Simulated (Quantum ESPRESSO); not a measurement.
# Magnetic state of SmSF from several starts

A self-consistent run ends on one state, which hangs on the start. Several orders of SmSF are started in Quantum ESPRESSO and their energies compared.

Method: PBE with U = 6 eV on Sm f (atomic projectors); plane waves with SSSP 1.3 efficiency PBE potentials, no spin-orbit coupling, in Quantum ESPRESSO 7.5.

## (1) Starting point

The structure is tetragonal, space group P4/nmm (No. 129). The conventional cell has a = 3.884 Å, b = 3.884 Å, c = 6.880 Å, α = 90.00°, β = 90.00°, γ = 90.00°. Nearest to Sm lie 4 F at 2.50 Å and 5 S at 2.87 Å. Nearest to S lie 5 Sm at 2.87 Å. F has 4 Sm at 2.50 Å nearest. Farther neighbours and most contacts between anions are not listed.

The cell comes from the Crystallography Open Database.

## (2) Start 1: ferro ++

The signs are those of the starting moments on the seeded atoms, the atoms that are given a moment.

pw.in reads:

```
&CONTROL
  calculation = 'scf'
  prefix = 'pwscf'
  outdir = './tmp'
  pseudo_dir = './pseudo'
  disk_io = 'nowf'
/
&SYSTEM
  ibrav = 0
  nat = 6
  ntyp = 3
  ecutwfc = 45
  ecutrho = 360
  nbnd = 44
  occupations = 'smearing'
  smearing = 'fd'
  degauss = 0.00999582
  nspin = 2
  starting_magnetization(1) = 0.3125
  starting_magnetization(2) = 0
  starting_magnetization(3) = 0
/
&ELECTRONS
  conv_thr = 6d-07
  electron_maxstep = 150
  mixing_beta = 0.3
/
ATOMIC_SPECIES
Sm    150.3600 Sm.paw.z_16.atompaw.wentzcovitch.v1.2.upf
S      32.0600 s_pbe_v1.4.uspp.F.UPF
F      18.9984 f_pbe_v1.4.uspp.F.UPF
CELL_PARAMETERS bohr
   7.3389403776    0.0000000000    0.0000000000
   0.0000000000    7.3389403776    0.0000000000
   0.0000000000    0.0000000000   13.0003708744
ATOMIC_POSITIONS crystal
Sm      0.5000000000    0.0000000000    0.2294300000
Sm      0.0000000000    0.5000000000    0.7705700000
S       0.5000000000    0.0000000000    0.6470000000
S       0.0000000000    0.5000000000    0.3530000000
F       0.0000000000    0.0000000000    0.0000000000
F       0.5000000000    0.5000000000    0.0000000000
K_POINTS automatic
6 6 6 0 0 0
HUBBARD {atomic}
U Sm-4f 6.0000
```

Started as:

```sh
> OMP_NUM_THREADS=1 mpirun -n 2 pw.x -nk 2 -in pw.in > pw.out
```

The log of the run:

```text
Program PWSCF v.7.5 starts

     file Sm.paw.z_16.atompaw.wentzcovitch.v1.2.upf: wavefunction(s)  6S 0P 5D 0D 4F 0F renormalized
     Message from routine setup:
     using ibrav=0 with symmetry is DISCOURAGED, use correct ibrav instead

     K-points division:     npool     =       2
     Subspace diagonalization in iterative solution of the eigenvalue problem:

     G-vector sticks info
     --------------------
     sticks:   dense  smooth     PW     G-vecs:    dense   smooth      PW
     Sum        1549     777    233                80683    28615    4759

     Using Slab Decomposition

     bravais-lattice index     =            0
     lattice parameter (alat)  =       7.3389  a.u.
     unit-cell volume          =     700.2006 (a.u.)^3
     number of atoms/cell      =            6
     number of atomic types    =            3
     number of electrons       =        58.00
     number of Kohn-Sham states=           44
     kinetic-energy cutoff     =      45.0000  Ry
     charge density cutoff     =     360.0000  Ry
     scf convergence threshold =      6.0E-07
     mixing beta               =       0.3000
     number of iterations used =            8  plain     mixing
     Exchange-correlation=  SLA  PW   PBX  PBC
                           (   1   4   3   4   0   0   0)
     Hubbard projectors: atomic
     Hubbard parameters of DFT+U (Dudarev formulation) in eV:
     U(Sm-4f) =  6.0000

     Internal variables: lda_plus_u =T, lda_plus_u_kind = 0

     Internal variables: orbital_resolved =F, hub_pot_fix =F, apply_U = F

     celldm(1)=   7.338940  celldm(2)=   0.000000  celldm(3)=   0.000000
     celldm(4)=   0.000000  celldm(5)=   0.000000  celldm(6)=   0.000000

     crystal axes: (cart. coord. in units of alat)
               a(1) = (   1.000000   0.000000   0.000000 )
               a(2) = (   0.000000   1.000000   0.000000 )
               a(3) = (   0.000000   0.000000   1.771423 )

     reciprocal axes: (cart. coord. in units 2 pi/alat)
               b(1) = (  1.000000  0.000000  0.000000 )
               b(2) = (  0.000000  1.000000  0.000000 )
               b(3) = (  0.000000  0.000000  0.564518 )

     PseudoPot. # 1 for Sm read from file:
     Sm.paw.z_16.atompaw.wentzcovitch.v1.2.upf
     Pseudo is Projector augmented-wave + core cor, Zval = 16.0
     Generated using ATOMPAW code
     Shape of augmentation charge: BESSEL
     Using radial grid of 1107 points,  8 beta functions with:
                l(1) =   0
                l(2) =   0
                l(3) =   1
                l(4) =   1
                l(5) =   2
                l(6) =   2
                l(7) =   3
                l(8) =   3
     Q(r) pseudized with 0 coefficients

     PseudoPot. # 2 for S  read from file:
     s_pbe_v1.4.uspp.F.UPF
     Pseudo is Ultrasoft + core correction, Zval =  6.0
     Generated by new atomic code, or converted to UPF format
     Using radial grid of  907 points,  6 beta functions with:
                l(1) =   0
                l(2) =   0
                l(3) =   1
                l(4) =   1
                l(5) =   2
                l(6) =   2
     Q(r) pseudized with  8 coefficients,  rinner =    1.300   1.300   1.300
                                                       1.300   1.300

     PseudoPot. # 3 for F  read from file:
     f_pbe_v1.4.uspp.F.UPF
     Pseudo is Ultrasoft, Zval =  7.0
     Generated by new atomic code, or converted to UPF format
     Using radial grid of  799 points,  4 beta functions with:
                l(1) =   0
                l(2) =   0
                l(3) =   1
                l(4) =   1
     Q(r) pseudized with  8 coefficients,  rinner =    0.950   0.950   0.950

     atomic species   valence    mass     pseudopotential
     Sm               16.00   150.36000     Sm( 1.00)
     S                 6.00    32.06000     S ( 1.00)
     F                 7.00    18.99840     F ( 1.00)

     Starting magnetic structure
     atomic species   magnetization
     Sm              0.312
     S               0.000
     F               0.000

     16 Sym. Ops., with inversion, found ( 8 have fractional translation)

   Cartesian axes

     site n.     atom                  positions (alat units)
         1        Sm     tau(   1) = (   0.5000000   0.0000000   0.4064177  )
         2        Sm     tau(   2) = (   0.0000000   0.5000000   1.3650057  )
         3        S      tau(   3) = (   0.5000000   0.0000000   1.1461110  )
         4        S      tau(   4) = (   0.0000000   0.5000000   0.6253125  )
         5        F      tau(   5) = (   0.0000000   0.0000000   0.0000000  )
         6        F      tau(   6) = (   0.5000000   0.5000000   0.0000000  )

     number of k points=    40  Fermi-Dirac smearing, width (Ry)=  0.0100
                       cart. coord. in units 2pi/alat
        k(    1) = (   0.0000000   0.0000000   0.0000000), wk =   0.0046296
        k(    2) = (   0.0000000   0.0000000   0.0940863), wk =   0.0092593
        k(    3) = (   0.0000000   0.0000000   0.1881726), wk =   0.0092593
        k(    4) = (   0.0000000   0.0000000  -0.2822589), wk =   0.0046296
        k(    5) = (   0.0000000   0.1666667   0.0000000), wk =   0.0185185
        [... 35 further k-points ...]

     Dense  grid:    80683 G-vectors     FFT dimensions: (  48,  48,  80)

     Smooth grid:    28615 G-vectors     FFT dimensions: (  32,  32,  60)

     Generating pointlists ...
     new r_m :   0.2658 (alat units)  1.9506 (a.u.) for type    1
     new r_m :   0.3051 (alat units)  2.2393 (a.u.) for type    2
     new r_m :   0.2658 (alat units)  1.9506 (a.u.) for type    3

     Initial potential from superposition of free atoms

     starting charge      57.9887, renormalised to      58.0000

     STARTING HUBBARD OCCUPATIONS:

     =================== HUBBARD OCCUPATIONS ===================
     ------------------------ ATOM    1 ------------------------
     Tr[ns(  1)] (up, down, total) =   5.00000  0.00000  5.00000
     Atomic magnetic moment for atom   1 =   5.00000
     [... lines left out ...]
     ------------------------ ATOM    2 ------------------------
     Tr[ns(  2)] (up, down, total) =   5.00000  0.00000  5.00000
     Atomic magnetic moment for atom   2 =   5.00000
     [... lines left out ...]
     Number of occupied Hubbard levels =   10.0000

     Atomic wfc used for Hubbard projectors are NOT orthogonalized

     Starting wfcs are   80 randomized atomic wfcs
     Checking if some PAW data can be deallocated...

     Self-consistent Calculation

     iteration #  1     ecut=    45.00 Ry     beta= 0.30
     Davidson diagonalization with overlap
     ethr =  1.00E-02,  avg # of iterations =  2.1

     =================== HUBBARD OCCUPATIONS ===================
     ------------------------ ATOM    1 ------------------------
     Tr[ns(  1)] (up, down, total) =   6.78675  0.03105  6.81780
     Atomic magnetic moment for atom   1 =   6.75569
     [... lines left out ...]
     ------------------------ ATOM    2 ------------------------
     Tr[ns(  2)] (up, down, total) =   6.78675  0.03105  6.81780
     Atomic magnetic moment for atom   2 =   6.75569
     [... lines left out ...]
     Number of occupied Hubbard levels =   13.6356

     total energy              =   -1352.89528005 Ry
     estimated scf accuracy    <       3.75826116 Ry

     total magnetization       =    13.93 Bohr mag/cell
     absolute magnetization    =    14.03 Bohr mag/cell

     iteration #  2     ecut=    45.00 Ry     beta= 0.30
     Davidson diagonalization with overlap
     ethr =  6.48E-03,  avg # of iterations =  4.1

     total energy              =   -1353.97224083 Ry
     estimated scf accuracy    <       4.95544627 Ry

     total magnetization       =     9.58 Bohr mag/cell
     absolute magnetization    =     9.83 Bohr mag/cell

     iteration #  3     ecut=    45.00 Ry     beta= 0.30
     Davidson diagonalization with overlap
     ethr =  6.48E-03,  avg # of iterations =  1.4

     total energy              =   -1354.29607348 Ry
     estimated scf accuracy    <       1.07245494 Ry

     total magnetization       =    10.00 Bohr mag/cell
     absolute magnetization    =    10.67 Bohr mag/cell

     [... further iterations left out ...]

     iteration # 16     ecut=    45.00 Ry     beta= 0.30
     Davidson diagonalization with overlap
     ethr =  1.47E-08,  avg # of iterations =  3.3

     total energy              =   -1354.70808603 Ry
     estimated scf accuracy    <       0.00000677 Ry

     total magnetization       =    10.38 Bohr mag/cell
     absolute magnetization    =    11.44 Bohr mag/cell

     iteration # 17     ecut=    45.00 Ry     beta= 0.30
     Davidson diagonalization with overlap
     ethr =  1.17E-08,  avg # of iterations =  2.6

     total energy              =   -1354.70808917 Ry
     estimated scf accuracy    <       0.00000454 Ry

     total magnetization       =    10.38 Bohr mag/cell
     absolute magnetization    =    11.43 Bohr mag/cell

     iteration # 18     ecut=    45.00 Ry     beta= 0.30
     Davidson diagonalization with overlap
     ethr =  7.84E-09,  avg # of iterations =  2.1

     total energy              =   -1354.70809014 Ry
     estimated scf accuracy    <       0.00000145 Ry

     total magnetization       =    10.39 Bohr mag/cell
     absolute magnetization    =    11.44 Bohr mag/cell

     iteration # 19     ecut=    45.00 Ry     beta= 0.30
     Davidson diagonalization with overlap
     ethr =  2.49E-09,  avg # of iterations =  1.2

     Magnetic moment per site  (integrated on atomic sphere of radius R)
     atom   1 (R=0.266)  charge= 12.3701  magn=  5.2753
     atom   2 (R=0.266)  charge= 12.3701  magn=  5.2753
     atom   3 (R=0.305)  charge=  5.2762  magn= -0.2184
     atom   4 (R=0.305)  charge=  5.2762  magn= -0.2184
     atom   5 (R=0.266)  charge=  7.2667  magn= -0.0165
     atom   6 (R=0.266)  charge=  7.2667  magn= -0.0165

     End of self-consistent calculation

     =================== HUBBARD OCCUPATIONS ===================
     ------------------------ ATOM    1 ------------------------
     Tr[ns(  1)] (up, down, total) =   5.47202  0.03964  5.51166
     Atomic magnetic moment for atom   1 =   5.43238
     [... lines left out ...]
     ------------------------ ATOM    2 ------------------------
     Tr[ns(  2)] (up, down, total) =   5.47202  0.03964  5.51166
     Atomic magnetic moment for atom   2 =   5.43238
     [... lines left out ...]
     Number of occupied Hubbard levels =   11.0233

     [... lines left out ...]
     the Fermi energy is     9.8807 ev

!    total energy              =   -1354.70809034 Ry
     estimated scf accuracy    <       0.00000008 Ry
     smearing contrib. (-TS)   =      -0.02588054 Ry
     internal energy E=F+TS    =   -1354.68220980 Ry

     The total energy is F=E-TS. E is the sum of the following terms:
     one-electron contribution =    -157.07598195 Ry
     hartree contribution      =     125.45750613 Ry
     xc contribution           =     -73.51481307 Ry
     ewald contribution        =    -351.92963548 Ry
     Hubbard energy            =       0.19621460 Ry
     one-center paw contrib.   =    -897.81550002 Ry

     total magnetization       =    10.39 Bohr mag/cell
     absolute magnetization    =    11.43 Bohr mag/cell

     convergence has been achieved in  19 iterations

=------------------------------------------------------------------------------=
   JOB DONE.
=------------------------------------------------------------------------------=
```

Run time: 7.4 min. Hardware: 2 MPI ranks of Arm Neoverse N1, shared host; peak memory 1.2 GiB; 15 min of CPU time.

Spin moment in the atom's sphere by atom:

| atom | spin moment in the atom's sphere (μB) |
| --- | --- |
| Sm1 | 5.28 |
| Sm2 | 5.28 |
| S3 | -0.22 |
| S4 | -0.22 |
| F5 | -0.02 |
| F6 | -0.02 |

Numbers from this step:

* smearing term TS: 0.3521 eV
* magnetization: 10.38 μB
* absolute magnetization: 11.43 μB
* final state: ferromagnetic

Spin density in the ac plane at fractional y = 0.000, with atoms of Sm and S and F within 0.2 Å of it.

Ten even steps from '_' (-0.1 e/Å³) to '@' (6.8 e/Å³), each cell a mean:
```
____________________________
____________________________
____________________________
____________________________
____________________________
____________________________
____________________________
____________________________
____________________________
____________________________
____________________________
____________________________
____________________________
____________________________
____________________________
____________________________
__________::--==--..________
________..--##%%**::________
________..==%%@@**::________
__________::++**==..________
____________......__________
____________________________
____________________________
____________________________
```
Columns run along a (3.9 Å), rows up along c (6.9 Å). Atoms in or near the plane, at fractional coordinates: Sm at (0.50, 0.23), S at (0.50, 0.65), F at (0.00, 0.00).

Valence density in the ac plane at fractional y = 0.000, with atoms of Sm and S and F within 0.2 Å of it. It is the smooth field of the valence electrons, not physical close to the nuclei.

Values in e/Å³, 24 rows by 14 columns, each cell a mean:
```
10  6  2  0  0  0  0  0  0  0  0  1  3  8
 3  2  1  0  0  0  0  0  0  0  0  0  1  3
 1  1  0  0  0  0  0  0  0  0  0  0  0  1
 0  0  0  0  0  0  0  0  0  0  0  0  0  0
 0  0  0  0  0  0  0  0  0  0  0  0  0  0
 0  0  0  0  0  1  1  1  1  1  0  0  0  0
 0  0  0  0  1  1  1  1  1  1  1  0  0  0
 0  0  0  0  1  1  1  1  1  1  1  0  0  0
 0  0  0  0  1  1  1  1  1  1  1  0  0  0
 0  0  0  0  1  1  1  1  1  1  1  0  0  0
 0  0  0  0  0  1  1  1  1  1  0  0  0  0
 0  0  0  0  0  0  1  1  1  0  0  0  0  0
 0  0  0  0  0  0  0  0  0  0  0  0  0  0
 0  0  0  0  0  0  0  0  0  0  0  0  0  0
 0  0  0  0  0  0  0  1  0  0  0  0  0  0
 0  0  0  0  1  1  2  2  2  1  0  0  0  0
 0  0  0  0  1  3  5  5  4  2  1  0  0  0
 0  0  0  1  2  5  8  8  7  4  1  0  0  0
 0  0  0  1  2  5  8  9  7  4  1  0  0  0
 0  0  0  0  2  4  6  7  5  3  1  0  0  0
 0  0  0  0  1  2  3  3  3  1  1  0  0  0
 2  1  1  0  0  1  1  1  1  0  0  0  1  2
 7  4  1  0  0  0  0  0  0  0  0  1  2  6
13  8  2  0  0  0  0  0  0  0  0  1  4 10
```
Columns run along a (3.9 Å), rows up along c (6.9 Å). Atoms in or near the plane, at fractional coordinates: Sm at (0.50, 0.23), S at (0.50, 0.65), F at (0.00, 0.00).

[end of part 1 of 2]

[Logs and program files are shortened in this print: banners, set-up blocks, solver, clock and traceback lines can be left out without a mark of their own.]

[Logs are printed without paths, hosts, clocks, repeated set-up lines and the standing remarks that a program may print on its own settings, such as how far it seeks lower states.]

[Hosts, paths, dates, database ids (printed as entryN), source tags and the programs' standing remarks are cut or masked in the printed files.]

[Where a cell is said to come from a database of computed structures, the database is the Materials Project.]
